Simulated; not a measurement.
## CeO2: lattice thermal conductivity against temperature, fitted and tested on a withheld row

System: CeO2, 1 Ce and 2 O in the cell, space group Fm-3m. Cell as run: a = 3.789, b = 3.789, c = 3.789 Å, angles 60.0, 60.0, 60.0°, 3 atoms. From the study “Phonon transport in CeO2 (Fm-3m)”.

Method: DFT LDA, scalar-relativistic, plane waves, PAW; PAW set soft_1. Settings shared by all rows: cutoff 420 eV, 12×12×12 k-mesh, fixed occupations, search for lower states off, third order supercell 3×3×3, pair cutoff 4.791 Å, distances inside cutoff 5, atoms in the supercell 81, q-mesh of the transport sums 19×19×19, isotopes natural, dipole term asked on, 6×6×6 q-mesh, PAW set soft 1. The program's warnings: phonon interpolation lacks quadrupole term, rigid motions undeclared and third order batch solves more supercells. A measured thermal conductivity near room temperature is 10.8 W/m/K (arXiv:1611.05481); the calculated 16.5 W/m/K differs by +53 %. The relaxed cell is 3 % smaller in volume than the database cell, which stiffens most phonons and usually raises κ; no run here tested that. Four-phonon, defect and boundary scattering, which are left out, would lower the calculated value; thermal expansion is left out too. The conductivities include the coherence part between close branches; the shares for grains, isotopes, branches and paths are of the relaxation-time populations alone.

The table, with one value held back:

| temperature (K) | lattice thermal conductivity (W/m/K) |
| --- | --- |
| 100 | 64.92 |
| 150 | 35.96 |
| 200 | 25.48 |
| 300 | ? |
| 400 | 12.38 |
| 500 | 9.96 |
| 600 | 8.37 |
| 800 | 6.40 |

Choose a law, fit it, and give the withheld lattice thermal conductivity (temperature = 300 K).

**Law.** When phonons scatter mainly on other phonons, their number grows with T and κ falls roughly as 1/T at high temperature, a straight line of ln κ against ln T. Only rows from 300 K up are used. In symbols, ln κ = c0 + c1 ln T, with lattice thermal conductivity in W/m/K.

**Fit.** Least squares on 4 rows: the means are 6.3219 for ln T and 2.19893 for ln κ; the sums about the means are Sxx = 0.257854 and Sxy = -0.245327. So c1 = Sxy/Sxx = -0.95142 and c0 = 2.19893 − c1 × 6.3219 = 8.2137.

| temperature (K) | ln T | ln κ | computed | fit | computed − fit |
| --- | --- | --- | --- | --- | --- |
| 400 | 5.9915 | 2.5161 | 12.38 | 12.345 | 0.035 |
| 500 | 6.2146 | 2.2986 | 9.96 | 9.984 | -0.024 |
| 600 | 6.3969 | 2.1247 | 8.37 | 8.394 | -0.024 |
| 800 | 6.6846 | 1.8563 | 6.40 | 6.384 | 0.016 |

The exponent is c1 = -0.951, against −1 for the simple law.

**Prediction.** At temperature = 300 K, ln T = 5.7038, the fit gives ln κ = 2.7870, so the law predicts 16.232 W/m/K. The computed value is 16.52 W/m/K, 0.288 above the prediction (1.8 % of it). The row lies beyond the fitted rows, so this is an extrapolation.

So the prediction fails: the law follows the fitted rows but not this one.

The run (finite-displacement phonons and thermal conductivity, LDA, CeO2, 3 atoms in the unit cell, k-mesh 12×12×12, cutoff 420 eV, q-mesh 6×6×6, third-order supercell 3×3×3, dense mesh 19×19×19) took 30 min on 1 × NVIDIA GB200 (shared by up to 2 runs) with 18 threads of Arm Neoverse V2, shared host.

[Hosts, paths, dates, database ids (printed as entryN), source tags and the programs' standing remarks are cut or masked in the printed files.]

[A step with changed settings may run another functional than the one named; its input shows which.]
